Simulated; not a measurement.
## Charge state −1 of Zn_C in CaZnC2O6 (R-3)

Wanted: the geometry of Zn_C at charge −1 in CaZnC2O6 (R-3), and the states that it brings. We take a cell of 80 host atoms with 1 C taken out and 1 Zn put in.

Calculated with an electronic-structure code; plane-wave PAW DFT, PBEsol; relaxation and single points of a defect supercell at fixed charge in a uniform background.

## 1. The starting structure

The cell holds 80 atoms: 8 Ca, 9 Zn, 15 C and 48 O. Cell: a = 11.991 Å, b = 11.991 Å, c = 11.991 Å, α = 47.3°, β = 47.3°, γ = 47.3°. It derives from CaZnC2O6 (space group R-3). Nearest the centre at fractional (0.379, 0.379, 0.879): Zn13 at 0.00 Å, O57 at 1.29 Å, O35 at 1.29 Å, O6 at 1.29 Å, Zn32 at 3.03 Å, Zn52 at 3.03 Å, Zn2 at 3.03 Å, O58 at 3.07 Å. The cell carries charge −1.

The host's dielectric constants go in as inputs: (3.38, 3.38, 2.61) for the electrons alone, (10.54, 10.54, 8.61) with the ions, from a response run on this crystal (DFPT, PBEsol) at that run's own cell.

The cell's shortest repeat is 9.6 Å.

The run is spin-polarised, with the moment locked to 1 μB.

## 2. Geometry, PBEsol

Each atom starts 0.05 Å or so off its site in a random direction: a symmetric start keeps its symmetry, and would miss off-centre moves and Jahn–Teller distortions. Forces are taken at one point at (¼, ¼, ¼). The cell holds 1 electron more than the neutral one, with a uniform background that keeps it neutral on the whole. The electron count is odd, so at least one spin is unpaired; this run locks the moment at 1 μB.

qm1_M1.relax/input.yaml reads:

```yaml
crystal:
  lattice:
    - [4.80970327, 2.77688344, 10.62710257]
    - [-4.80970327, 2.77688344, 10.62710257]
    - [0.0, -5.55376699, 10.62710255]
  atoms:
    - { symbol: Ca, position: [0.0, 0.0, 0.0] }
    - { symbol: Zn, position: [0.25, 0.25, 0.25] }
    - { symbol: C, position: [0.37886208, 0.37886208, 0.37886208] }
    - { symbol: C, position: [0.12113792, 0.12113792, 0.12113792] }
    - { symbol: O, position: [0.36525568, 0.01819241, 0.25096024] }
    - { symbol: O, position: [0.25096024, 0.36525568, 0.01819241] }
    - { symbol: O, position: [0.01819241, 0.25096024, 0.36525568] }
    - { symbol: O, position: [0.13474432, 0.48180759, 0.24903976] }
    - { symbol: O, position: [0.24903976, 0.13474432, 0.48180759] }
    - { symbol: O, position: [0.48180759, 0.24903976, 0.13474432] }
    - { symbol: Ca, position: [0.0, 0.0, 0.5] }
    - { symbol: Zn, position: [0.25, 0.25, 0.75] }
    - { symbol: Zn, position: [0.37886208, 0.37886208, 0.87886208] }
    - { symbol: C, position: [0.12113792, 0.12113792, 0.62113792] }
    - { symbol: O, position: [0.36525568, 0.01819241, 0.75096024] }
    - { symbol: O, position: [0.25096024, 0.36525568, 0.51819241] }
    - { symbol: O, position: [0.01819241, 0.25096024, 0.86525568] }
    - { symbol: O, position: [0.13474432, 0.48180759, 0.74903976] }
    - { symbol: O, position: [0.24903976, 0.13474432, 0.98180759] }
    - { symbol: O, position: [0.48180759, 0.24903976, 0.63474432] }
    - { symbol: Ca, position: [0.0, 0.5, 0.0] }
    - { symbol: Zn, position: [0.25, 0.75, 0.25] }
    - { symbol: C, position: [0.37886208, 0.87886208, 0.37886208] }
    - { symbol: C, position: [0.12113792, 0.62113792, 0.12113792] }
    - { symbol: O, position: [0.36525568, 0.51819241, 0.25096024] }
    - { symbol: O, position: [0.25096024, 0.86525568, 0.01819241] }
    - { symbol: O, position: [0.01819241, 0.75096024, 0.36525568] }
    - { symbol: O, position: [0.13474432, 0.98180759, 0.24903976] }
    - { symbol: O, position: [0.24903976, 0.63474432, 0.48180759] }
    - { symbol: O, position: [0.48180759, 0.74903976, 0.13474432] }
    - { symbol: Ca, position: [0.0, 0.5, 0.5] }
    - { symbol: Zn, position: [0.25, 0.75, 0.75] }
    - { symbol: C, position: [0.37886208, 0.87886208, 0.87886208] }
    - { symbol: C, position: [0.12113792, 0.62113792, 0.62113792] }
    - { symbol: O, position: [0.36525568, 0.51819241, 0.75096024] }
    - { symbol: O, position: [0.25096024, 0.86525568, 0.51819241] }
    - { symbol: O, position: [0.01819241, 0.75096024, 0.86525568] }
    - { symbol: O, position: [0.13474432, 0.98180759, 0.74903976] }
    - { symbol: O, position: [0.24903976, 0.63474432, 0.98180759] }
    - { symbol: O, position: [0.48180759, 0.74903976, 0.63474432] }
    - { symbol: Ca, position: [0.5, 0.0, 0.0] }
    - { symbol: Zn, position: [0.75, 0.25, 0.25] }
    - { symbol: C, position: [0.87886208, 0.37886208, 0.37886208] }
    - { symbol: C, position: [0.62113792, 0.12113792, 0.12113792] }
    - { symbol: O, position: [0.86525568, 0.01819241, 0.25096024] }
    - { symbol: O, position: [0.75096024, 0.36525568, 0.01819241] }
    - { symbol: O, position: [0.51819241, 0.25096024, 0.36525568] }
    - { symbol: O, position: [0.63474432, 0.48180759, 0.24903976] }
    - { symbol: O, position: [0.74903976, 0.13474432, 0.48180759] }
    - { symbol: O, position: [0.98180759, 0.24903976, 0.13474432] }
    - { symbol: Ca, position: [0.5, 0.0, 0.5] }
    - { symbol: Zn, position: [0.75, 0.25, 0.75] }
    - { symbol: C, position: [0.87886208, 0.37886208, 0.87886208] }
    - { symbol: C, position: [0.62113792, 0.12113792, 0.62113792] }
    - { symbol: O, position: [0.86525568, 0.01819241, 0.75096024] }
    - { symbol: O, position: [0.75096024, 0.36525568, 0.51819241] }
    - { symbol: O, position: [0.51819241, 0.25096024, 0.86525568] }
    - { symbol: O, position: [0.63474432, 0.48180759, 0.74903976] }
    - { symbol: O, position: [0.74903976, 0.13474432, 0.98180759] }
    - { symbol: O, position: [0.98180759, 0.24903976, 0.63474432] }
    - { symbol: Ca, position: [0.5, 0.5, 0.0] }
    - { symbol: Zn, position: [0.75, 0.75, 0.25] }
    - { symbol: C, position: [0.87886208, 0.87886208, 0.37886208] }
    - { symbol: C, position: [0.62113792, 0.62113792, 0.12113792] }
    - { symbol: O, position: [0.86525568, 0.51819241, 0.25096024] }
    - { symbol: O, position: [0.75096024, 0.86525568, 0.01819241] }
    - { symbol: O, position: [0.51819241, 0.75096024, 0.36525568] }
    - { symbol: O, position: [0.63474432, 0.98180759, 0.24903976] }
    - { symbol: O, position: [0.74903976, 0.63474432, 0.48180759] }
    - { symbol: O, position: [0.98180759, 0.74903976, 0.13474432] }
    - { symbol: Ca, position: [0.5, 0.5, 0.5] }
    - { symbol: Zn, position: [0.75, 0.75, 0.75] }
    - { symbol: C, position: [0.87886208, 0.87886208, 0.87886208] }
    - { symbol: C, position: [0.62113792, 0.62113792, 0.62113792] }
    - { symbol: O, position: [0.86525568, 0.51819241, 0.75096024] }
    - { symbol: O, position: [0.75096024, 0.86525568, 0.51819241] }
    - { symbol: O, position: [0.51819241, 0.75096024, 0.86525568] }
    - { symbol: O, position: [0.63474432, 0.98180759, 0.74903976] }
    - { symbol: O, position: [0.74903976, 0.63474432, 0.98180759] }
    - { symbol: O, position: [0.98180759, 0.74903976, 0.63474432] }
  host:
    repeats: [2, 2, 2]
    atoms:
      - { symbol: Ca, position: [0.0, 0.0, 0.0] }
      - { symbol: Zn, position: [0.5, 0.5, 0.5] }
      # ... 8 more atoms of the perfect host
total_charge: -1
basis:
  ecutwfc: 420
  xc_grid: 2
hamiltonian:
  xc: pbesol
kpoints:
  mp_grid: { grid: [1, 1, 1], shift: [0.25, 0.25, 0.25] }
magnetization:
  spin_polarized: true
  initial_magnetization: 1
  spin_locking: { lock_magnetization: hard }
scf:
  occupations: { method: fixed }
  max_iter: 80
output:
  forces: true
  charged_corrections:
    epsilon: [3.38, 3.38, 2.61]
    static_epsilon: [10.54, 10.54, 8.61]
    defect_position: [0.378862, 0.378862, 0.878862]
relax:
  f_tol: 0.02
  max_steps: 80
  random_displacement: { amplitude: 0.05, seed: 1939 }
checkpoint:
  write: "../qm1_M1.relax.run"
  compress: false
  write_wavefunctions: true
  write_every: 100000
```

Command:

```sh
> dft run input.yaml --threads 4 --pin off --max-ram 7536MiB --backend cpu --events-out ev --progress --plain --runs-dir out
```

Numbers of over 12 decimals in the logs are rounded to 6 here.

The log of the run:

```text
[... repeated set-up lines and file paths are left out, and long positions are rounded to six places ...]
Engine: dft, x86_64-unknown-linux-gnu
Pseudopotentials: kind: paw
Pseudopotential: Ca, paw, valence charge 10, recommended cutoff 420 eV (normal), Ca.paw
Pseudopotential: Zn, paw, valence charge 12, recommended cutoff 420 eV (normal), Zn.paw
Pseudopotential: C, paw, valence charge 4, recommended cutoff 420 eV (normal), C.paw
Pseudopotential: O, paw, valence charge 6, recommended cutoff 420 eV (normal), O.paw
Functional definition: PBEsol
  exchange = pbesol_x
  correlation = pbesol_c
Crystal: 80 atoms, lattice volume = 851.613 Å³
Basis set: ecut = 420 eV, 16631 PW (Γ), exchange–correlation on 162×162×162 points (8 copies of the dense FFT grid, shifted against one another)
Bands: 349, of which v1, the nominal top of the filled ones, is band 269 counted from 1 (268 counted from 0)
Symmetry: 1 space group operations
k-points: 1
Non-local potential: Ca, projectors of the file, l = 0: 3, l = 1: 2, l = 2: 2
Non-local potential: Zn, projectors of the file, l = 0: 2, l = 1: 2, l = 2: 3, l = 3: 1
Non-local potential: C, projectors of the file, l = 0: 2, l = 1: 2, l = 2: 1
Non-local potential: O, projectors of the file, l = 0: 2, l = 1: 2, l = 2: 1
PAW form: soft (Blöchl's): semilocal exchange-correlation on the pseudo side does not see the compensation charge
PAW frozen core: Ca, regenerated for the run's functional, and the local potential with it (the file was generated under x = pbe(κ = 0.804, μ = 0.219515), c = pbe(β = 0.066725))
PAW frozen core: Zn, regenerated for the run's functional, and the local potential with it (the file was generated under x = pbe(κ = 0.804, μ = 0.219515), c = pbe(β = 0.066725))
PAW frozen core: C, regenerated for the run's functional, and the local potential with it (the file was generated under x = pbe(κ = 0.804, μ = 0.219515), c = pbe(β = 0.066725))
PAW frozen core: O, regenerated for the run's functional, and the local potential with it (the file was generated under x = pbe(κ = 0.804, μ = 0.219515), c = pbe(β = 0.066725))
PAW one-centre angular grid: Ca, 110 points (default); XC on 64 Gauss nodes
PAW one-centre angular grid: Zn, 590 points (default); XC on 64 Gauss nodes
PAW one-centre angular grid: C, 110 points (default); XC on 64 Gauss nodes
PAW one-centre angular grid: O, 110 points (default); XC on 64 Gauss nodes
Initial density: superposition of atomic densities (chi_scale 0.1, normalization cell, long waves kept (reshape's long-wave potential 0.45 eV rms))
Starting moments: Σ|m| = 1 μB on 80 of 80 sites
Initial wavefunctions: pseudopotential atomic-orbital guess
Functional: x = pbesol(κ = 0.804, μ = 0.123457), c = pbesol(β = 0.046)
SCF iter   1: F=—  HF=-74537.033515 eV  |F-HF|=—  |Δ(HF+E_count)|=         —  Δρ=6.31e-2 (↑6.21e-2 ↓6.31e-2)  dr2=1.70e2  dr2_m=2.19e-1  M=1.000 μB ∫|m|=1.041 μB  β_m=0.30  ethr=3.10e-3  ⟨swp⟩=13.0  Hψ=2352  notcnv=0  defer=152
preconditioner: auto → Resta (q_TF=auto, 2.526 Å⁻¹)  ε∞=4.1  [insulator: Δε(μ)=0.032 eV  Ē_g=16.613 eV  n_scr=218 (ndim 8)  ℏωp=29.0 eV  f_vac=0.000  ε∞_Penn≈4.1]
spin=Collinear: Resta preconditioning applied to the charge; magnetization (m = ρ↑ − ρ↓) channel mixes plain (no charge-response kernel on spin).
SCF iter   2: F=—  HF=-74503.614869 eV  |F-HF|=—  |Δ(HF+E_count)|=    3.34e1  Δρ=3.76e-2 (↑3.56e-2 ↓3.76e-2)  dr2=5.17e1  dr2_m=4.47e-1  M=1.000 μB ∫|m|=1.093 μB  β_m=0.43  ethr=3.10e-3  ⟨swp⟩=5.0  Hψ=1285  notcnv=0  defer=154
SCF iter   3: F=—  HF=-74489.601840 eV  |F-HF|=—  |Δ(HF+E_count)|=    1.40e1  Δρ=1.71e-2 (↑1.71e-2 ↓1.62e-2)  dr2=1.10e1  dr2_m=4.90e-2  M=1.000 μB ∫|m|=1.052 μB  β_m=0.45  ethr=3.10e-3  ⟨swp⟩=4.0  Hψ=1286  notcnv=0  defer=156
SCF iter   4: F=—  HF=-74486.354265 eV  |F-HF|=—  |Δ(HF+E_count)|=    3.25e0  Δρ=6.97e-3 (↑6.74e-3 ↓6.97e-3)  dr2=1.93e0  dr2_m=3.22e-3  M=1.000 μB ∫|m|=1.092 μB  β_m=0.53  ethr=2.04e-3  ⟨swp⟩=4.0  Hψ=1182  notcnv=0  defer=156
SCF iter   5: F=—  HF=-74485.954695 eV  |F-HF|=—  |Δ(HF+E_count)|=   4.00e-1  Δρ=3.59e-3 (↑3.18e-3 ↓3.59e-3)  dr2=3.89e-1  dr2_m=3.14e-3  M=1.000 μB ∫|m|=1.073 μB  β_m=0.61  ethr=3.60e-4  ⟨swp⟩=3.0  Hψ=1108  notcnv=0  defer=157
SCF iter   6: F=—  HF=-74486.014916 eV  |F-HF|=—  |Δ(HF+E_count)|=   6.02e-2  Δρ=1.41e-2 (↑2.17e-3 ↓1.41e-2)  dr2=4.11e0  dr2_m=2.96e-1  M=1.000 μB ∫|m|=2.634 μB  β_m=0.53  ethr=7.24e-5  ⟨swp⟩=4.0  Hψ=1084  notcnv=0  defer=157  recentre
SCF iter   7: F=—  HF=-74485.965292 eV  |F-HF|=—  |Δ(HF+E_count)|=   4.96e-2  Δρ=2.51e-3 (↑1.39e-3 ↓2.51e-3)  dr2=2.01e-1  dr2_m=5.07e-3  M=1.000 μB ∫|m|=1.093 μB  β_m=0.55  ethr=7.24e-5  ⟨swp⟩=3.5  Hψ=1110  notcnv=0  defer=155
SCF iter   8: F=—  HF=-74485.963615 eV  |F-HF|=—  |Δ(HF+E_count)|=   1.68e-3  Δρ=2.27e-3 (↑5.05e-4 ↓2.27e-3)  dr2=1.15e-1  dr2_m=7.28e-3  M=1.000 μB ∫|m|=1.112 μB  β_m=0.59  ethr=3.74e-5  ⟨swp⟩=2.5  Hψ=929  notcnv=0  defer=157
SCF iter   9: F=—  HF=-74485.958732 eV  |F-HF|=—  |Δ(HF+E_count)|=   4.88e-3  Δρ=1.74e-3 (↑2.63e-4 ↓1.74e-3)  dr2=7.03e-2  dr2_m=4.79e-3  M=1.000 μB ∫|m|=1.125 μB  β_m=0.75  ethr=2.15e-5  ⟨swp⟩=3.0  Hψ=556  notcnv=0  defer=157
[...]
relax step   8: F+E_penalty+E_count = -74517.39559759 eV  Δ(F+E_penalty+E_count) = -1.510e-2 eV  max|allowed force component| = 1.241e-1 eV/Å  Δτ_max = 0.0995 Å  (12 SCF iters, accepted)
relax step   9: F+E_penalty+E_count = -74517.38983993 eV  Δ(F+E_penalty+E_count) = +5.758e-3 eV  max|allowed force component| = 1.472e-1 eV/Å  Δτ_max = 0.1000 Å  (10 SCF iters, dr2 threshold 1.32e-6 eV, rejected (line search))
relax step  10: F+E_penalty+E_count = -74517.40641767 eV  Δ(F+E_penalty+E_count) = -1.082e-2 eV  max|allowed force component| = 3.799e-2 eV/Å  Δτ_max = 0.0500 Å  (11 SCF iters, accepted)
relax step  11: F+E_penalty+E_count = -74517.40685293 eV  Δ(F+E_penalty+E_count) = -4.353e-4 eV  max|allowed force component| = 7.575e-2 eV/Å  Δτ_max = 0.0500 Å  (10 SCF iters, accepted)
relax step  12: F+E_penalty+E_count = -74517.40775170 eV  Δ(F+E_penalty+E_count) = -8.988e-4 eV  max|allowed force component| = 2.128e-2 eV/Å  Δτ_max = 0.0139 Å  (7 SCF iters, dr2 threshold 5.38e-7 eV, accepted)
relax step  13: F+E_penalty+E_count = -74517.40784515 eV  Δ(F+E_penalty+E_count) = -9.345e-5 eV  max|allowed force component| = 3.383e-2 eV/Å  Δτ_max = 0.0029 Å  (7 SCF iters, accepted)
[...]
relax step  14: F+E_penalty+E_count = -74517.40800097 eV  Δ(F+E_penalty+E_count) = -1.558e-4 eV  max|allowed force component| = 9.999e-3 eV/Å  Δτ_max = 0.0052 Å  (8 SCF iters, accepted)
NSCF: frozen V_eff on 1 k-points
the band table was solved once a step of the walk had ended and its energy, with any forces and stress, was formed, with the checks that follow a solve (2987 applications of the Hamiltonian). They found nothing against the state; [...]
SCF converged after 8 iterations
Stability checked in part: among states of this total moment the steps that led to this state did not find it unstable. No probe was made; neither looks for a lower state of another moment (fixed_total_moment; see scf.lower_state_search)
Magnetization: 1.0000 μB (269.0000 up, 268.0000 down)
Absolute magnetization: 1.1233 μB (∫|ρ↑−ρ↓|, with the PAW one-centre terms)
Spin contamination: 0.0026 ħ² per cell (⟨S²⟩ above its minimum at these occupations)
Per-site moments (μB) at R_I (Å): [(2.0517250538621642e-5, 0.949644), (0.00435111, 0.788925), (2.9440191838065633e-6, 0.530883), [... 77 left out ...]
Free energy (F): -74517.408001 eV
Harris-Foulkes:  -74517.408001 eV  (|F-HF|=3.46e-9)
Internal energy: -74517.408001 eV  (E = F + TS)
E sigma→0 (E₀):  -74517.408001 eV
Fermi energy:    6.314839 (↑ 6.171482, ↓ 6.314839) eV
--- Per-component energies (eV) ---
  E_band       = -1819.212844
  E_kinetic    = 13206.917378
  E_local      = -41395.535401  (includes V_loc(G=0)·N_el)
  E_nonlocal   = 8858.896679
  E_hartree    = 15355.217138
  E_xc         = -6497.745059
  E_vxc        = -7183.539330  (∫ρ·V_xc dr)
  E_paw        = -31632.371756  (= ΣΔE_a)
  E_vpaw       = -6016.501876  (= ΣTr[D̂ρ^β])
  E_aug_tail   = 0.115547  (compensation charges beyond the density's cutoff)
  E_ewald      = -32423.039402
  E_core_change = 10.136876  (= ΣΔE_core)
  E_smearing   = -0.000000  (= −TS)
  E_closure    = 0.000000  (closes the sum)
  E_deformation_potential = -14.298201  (in the stress; not in F)
  Σ components = -74517.408001   (vs F -74517.408001, Δ=0.00e0)
--- Forces (eV/Å), atoms counted from 1 ---
  atom   1  Ca    -0.00055344     0.00002927    -0.00092010
  atom   2  Zn    -0.00082466     0.00107717    -0.00144668
  [... 3 atoms left out ...]
  atom   6  O      0.00654512    -0.00089153     0.00201329
  [... 3 atoms left out ...]
  atom  10  O     -0.00341323    -0.00340696     0.00147084
  [... 2 atoms left out ...]
  atom  13  Zn    -0.00878238     0.00648068    -0.00371832
  [... 18 atoms left out ...]
  atom  32  Zn    -0.00016553    -0.00233812    -0.00122060
  [... 2 atoms left out ...]
  atom  35  O      0.00505141    -0.00208471     0.00017938
  [... 3 atoms left out ...]
  atom  39  O      0.00076118     0.00099457    -0.00088319
  [... 12 atoms left out ...]
  atom  52  Zn    -0.00056357     0.00448070    -0.00179541
  [... 4 atoms left out ...]
  atom  57  O     -0.00134172    -0.00089977     0.00114245
  atom  58  O      0.00105589    -0.00117817     0.00114996
  [... 22 atoms left out ...]
  max |Σ_I F_I| component: 5.77e-5 eV/Å
--- Charged-cell corrections in eV (Makov–Payne, q = -1.000 e, ε = [10.540, 10.540, 8.610]) ---
  F (periodic)     = -74517.408001  (uncorrected; the corrections below are reported, never added to it)
  E_corr1          = +0.214984  (monopole, q²α_M/2ε̄L, of the cell on which ε is isotropic)
  F Makov-Payne    = -74517.193017  (F + E_corr1; no measured alignment; for a localised charge, not one spread in a band: unchecked)
  no potential alignment in this run, which stands beside a crystal: run the host's input off dft write-host-input, and read the two finished runs by dft place-levels (neither reads a slab, a wire or a sheet, whose cell leaves a vacuum)
--- Band table (eV) ---
  k-point 0 ↑: bands = ["-32.2998", "-32.2951", "-32.2723", "-32.2559", [... 341 left out ...] "15.7399", "15.9926", "16.0192", "16.0542"]
  k-point 0 ↓: bands = ["-32.2997", "-32.2950", "-32.2723", "-32.2560", [... 341 left out ...] "15.7465", "15.9988", "16.0273", "16.0626"]
--- Relaxed structure (14 steps of the walk, 12 accepted, 0 SCFs on fresh bases) ---
  F+E_penalty+E_count = -74517.40800097 eV   max|allowed force component| = 9.999e-3 eV/Å
  atoms:
    - { symbol: Ca, position: [0.000700, -0.000437, -0.001301] }
    - { symbol: Zn, position: [0.236972, 0.250255, 0.259171] }
    [... 3 atoms left out ...]
    - { symbol: O, position: [0.202149, 0.340153, 0.074212] }
    [... 3 atoms left out ...]
    - { symbol: O, position: [0.482540, 0.248265, 0.138249] }
    [... 2 atoms left out ...]
    - { symbol: Zn, position: [0.368902, 0.391788, 0.886356] }
    [... 18 atoms left out ...]
    - { symbol: Zn, position: [0.256444, 0.759597, 0.734237] }
    [... 2 atoms left out ...]
    - { symbol: O, position: [0.375778, 0.568785, 0.695484] }
    [... 3 atoms left out ...]
    - { symbol: O, position: [0.252571, 0.627850, 0.982078] }
    [... 12 atoms left out ...]
    - { symbol: Zn, position: [0.752002, 0.241367, 0.753838] }
    [... 4 atoms left out ...]
    - { symbol: O, position: [0.560798, 0.211211, 0.855462] }
    - { symbol: O, position: [0.640643, 0.485860, 0.747097] }
    [... 22 atoms left out ...]
```

Wall time 4 min (4 threads of INTEL XEON PLATINUM 8581C at 2.30GHz (Emerald Rapids), shared host); peak memory 3.6 GiB.

The steps of the relaxation:

| step | energy less that of the first step (eV) | largest force component (eV/Å) |
| --- | --- | --- |
| 1 | 0.0000 | 62.3100 |
| 2 | -22.2974 | 20.3280 |
| 3 | -29.1258 | 7.6684 |
| 4 | -30.6880 | 3.6646 |
| 5 | -31.2896 | 0.8565 |
| 6 | -31.4267 | 0.2507 |
| 7 | -31.3490 | 0.7555 |
| 8 | -31.4418 | 0.1241 |
| 9 | -31.4361 | 0.1472 |
| 10 | -31.4526 | 0.0380 |
| 11 | -31.4531 | 0.0757 |
| 12 | -31.4540 | 0.0213 |
| 13 | -31.4541 | 0.0338 |
| 14 | -31.4542 | 0.0100 |

Relaxation steps 7, 9 were tried and not accepted.

The atoms that moved most (Å, from the sites as typed, ahead of the random displacement, the mean shift of all atoms taken out):

| atom | dx | dy | dz | length |
| --- | --- | --- | --- | --- |
| O6 | -0.120 | -0.520 | -0.189 | 0.566 |
| O35 | -0.199 | 0.474 | 0.061 | 0.518 |
| O57 | 0.390 | 0.059 | -0.072 | 0.401 |
| O7 | -0.047 | -0.227 | 0.061 | 0.240 |
| Zn13 | -0.116 | -0.037 | 0.112 | 0.166 |
| O40 | 0.007 | 0.042 | 0.160 | 0.166 |
| O55 | 0.154 | 0.018 | 0.021 | 0.157 |
| O56 | -0.126 | -0.055 | 0.069 | 0.154 |

The largest force component ends at 0.0100 eV/Å, within the tolerance of 0.02 eV/Å. The energy fell by 31.45 eV, counted from the randomly displaced start.

Neighbours of Zn13 at the end:

| atom | distance (Å) |
| --- | --- |
| O6 | 1.770 |
| O35 | 1.773 |
| O57 | 1.815 |
| O39 | 2.856 |
| Zn32 | 2.992 |
| Zn2 | 3.021 |
| O10 | 3.048 |
| Zn52 | 3.103 |
| O58 | 3.119 |

(Continued in part 2 of 2.)

[Logs are printed without paths, hosts, clocks, repeated set-up lines and the standing remarks that a program may print on its own settings, such as how far it seeks lower states.]

[Hosts, paths, dates, database ids (printed as entryN), source tags and the programs' standing remarks are cut or masked in the printed files.]

[A defect's name tells the site on which it was built; relaxed atoms can leave that site.]

[For some hosts the program warned that the k-mesh of the response run may be too coarse for force constants and the static dielectric constant; such warnings are not shown here.]
